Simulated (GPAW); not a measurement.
Consider CaH2O2 (P3m1).

```xyz
5
Lattice="3.8691 0.0000 0.0000 -1.9346 3.3508 0.0000 0.0000 0.0000 4.6230" Properties=species:S:1:pos:R:3 pbc="T T T"
Ca    0.0000    0.0000    4.5075
O     1.9346    1.1169    0.9611
O     0.0000    2.2338    3.6752
H     1.9346    1.1169    1.9376
H     0.0000    2.2338    0.0362
```

Absorber: atom 3, with 1 H at 0.98 Å and 3 Ca at 2.38 Å (4-fold, site symmetry 3m). Method: GPAW, LDA, full core hole (charged cell), 30-atom cell with 6.7 Å between holes, 4×4×3 k points, dipole transitions, Gaussian full width 0.9 eV up to 4 eV, rising linearly to 3.5 eV at 25 eV.

Predict the near-edge structure at the O K edge.

Main maxima up to 24 eV above the zero (height): 0.7 eV (2.92), 4.6 eV (2.38), 9.4 eV (1.20) and 18.8 eV (0.93). A K edge sees empty p states on the absorber. The total-energy difference plus the lowest empty eigenvalue puts the zero at 535.71 eV. One term is added: -8.83 eV, since the hole is spin-paired here and a spin-polarised one costs that much less in the free atom (computed apart). The photon energy is then 526.88 eV. The functional and the charged cell's background leave an error in such absolute values: in the free atom LDA prices this hole 4.1 eV below PBE (computed apart), and PBE is itself good to a few eV.

The O K spectrum (energy from the lowest empty level; intensity scaled to a mean of 1 over the first 20 eV; polarised curves are means over the symmetry-equivalent atoms):

| E (eV) | isotropic | ε ⊥ c | ε ∥ c |
| --- | --- | --- | --- |
| -2.0 | 0.00 | 0.00 | 0.00 |
| -1.0 | 0.00 | 0.00 | 0.00 |
| 0.0 | 0.77 | 0.02 | 2.29 |
| 1.0 | 2.59 | 0.06 | 7.64 |
| 2.0 | 1.48 | 1.43 | 1.59 |
| 3.0 | 0.56 | 0.59 | 0.50 |
| 4.0 | 1.18 | 1.53 | 0.48 |
| 5.0 | 1.88 | 2.26 | 1.13 |
| 6.0 | 0.60 | 0.56 | 0.67 |
| 7.0 | 0.81 | 0.85 | 0.74 |
| 8.0 | 1.10 | 0.97 | 1.35 |
| 9.0 | 1.19 | 0.78 | 1.99 |
| 10.0 | 1.16 | 0.91 | 1.68 |
| 11.0 | 0.91 | 0.97 | 0.78 |
| 12.0 | 0.66 | 0.72 | 0.53 |
| 13.0 | 0.50 | 0.48 | 0.54 |
| 14.0 | 0.44 | 0.43 | 0.46 |
| 15.0 | 0.51 | 0.52 | 0.48 |
| 16.0 | 0.61 | 0.61 | 0.60 |
| 17.0 | 0.74 | 0.70 | 0.82 |
| 18.0 | 0.88 | 0.78 | 1.08 |
| 19.0 | 0.92 | 0.81 | 1.15 |
| 20.0 | 0.85 | 0.79 | 0.98 |
| 21.0 | 0.79 | 0.78 | 0.81 |
| 22.0 | 0.77 | 0.75 | 0.82 |
| 23.0 | 0.75 | 0.70 | 0.86 |
| 24.0 | 0.72 | 0.67 | 0.81 |
| 25.0 | 0.72 | 0.71 | 0.73 |
| 26.0 | 0.77 | 0.82 | 0.68 |
| 27.0 | 0.83 | 0.93 | 0.64 |
| 28.0 | 0.87 | 1.00 | 0.61 |
| 29.0 | 0.84 | 0.98 | 0.56 |
| 30.0 | 0.77 | 0.89 | 0.53 |
| 31.0 | 0.69 | 0.77 | 0.54 |

The crystal has 2 inequivalent O sites and not all are shown here, while a measurement adds them all. The mesh is coarse (0.27 Å⁻¹ between points), so small maxima may be mesh ripples. The structure is a computed Materials Project entry and may be a hypothetical form.

What the underlying runs cost (GPAW, LDA, CaH2O2, cutoff 500 eV), all on 4 MPI ranks of Arm Neoverse V2, shared host:

| run | atoms | k-mesh | spectrum's k-mesh | empty bands | core hole | wall time |
| --- | --- | --- | --- | --- | --- | --- |
| SCF | 5 | 7×7×6 | – | – | – | 11 s |
| core-level spectrum | 30 | 3×3×2 | 4×4×3 | 216 | FCH | 9.5 min |

[Banner, clock and machine lines of the logs are left out without a mark of their own.]

[Logs are printed without paths, hosts, clocks, repeated set-up lines and the standing remarks that a program may print on its own settings, such as how far it seeks lower states.]

[Hosts, paths, dates, database ids (printed as entryN), source tags and the programs' standing remarks are cut or masked in the printed files.]

[Lists of maxima count a maximum above −3 eV only where it reaches 4 % of the highest in the window and stands out from its surroundings by 2 % of it (1.5 % where it reaches 55 %); shoulders and weaker maxima are passed over, and of the rest the first, up to two pre-edge ones and the few strongest are named.]
